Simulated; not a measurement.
Rows from a G0W0 calculation on CdGa2Se4 (I-4) (G0W0 on LDA, plane waves, PAW; PAW set soft_1; 4×4×4 mesh, 159 empty bands, screening to 54 eV, PAW set soft_1 files), in eV. Spin-orbit coupling is left out.

```tsv
row	k	band	start	Σx	Σc at the solution	Vxc
A	Γ	v1	6.445	-18.650	1.993	-16.622
B	Γ	c2	9.319	-8.982	-3.570	-13.438
C	Γ	c1	7.732	-10.339	-3.107	-14.409
```

**Question.** Work out each quasiparticle level and how far it moved.

The quasiparticle equation reads E = start + Σx + Σc(E) − Vxc.

```tsv
row	E (eV)	shift (eV)
A	6.411	−0.034
B	10.205	+0.885
C	8.694	+0.962
```

Limits: not at the basis limit; no spin-orbit coupling.

Cost of the run (G0W0, LDA, CdGa2Se4, 7 atoms, k-mesh 4×4×4, cutoff 420 eV, 159 empty bands, screening cutoff 54 eV, contour deformation): 8.5 s of wall time on 1 × NVIDIA GB200 (shared by up to 2 runs) with 24 threads of Arm Neoverse V2, shared host.

[Paths, hosts, dates, memory and timing lines, banners, echoed tables and standing remarks are left out of the program output.]

[Logs are printed without paths, hosts, clocks, repeated set-up lines and the standing remarks that a program may print on its own settings, such as how far it seeks lower states.]

[Runs of the session that timed out or met a known fault of the program may be left out.]

[Cells called generated may have been cut or substituted from an entry of the Crystallography Open Database or the Materials Project.]

[Hosts, paths, dates, database ids (printed as entryN), source tags and the programs' standing remarks are cut or masked in the printed files.]
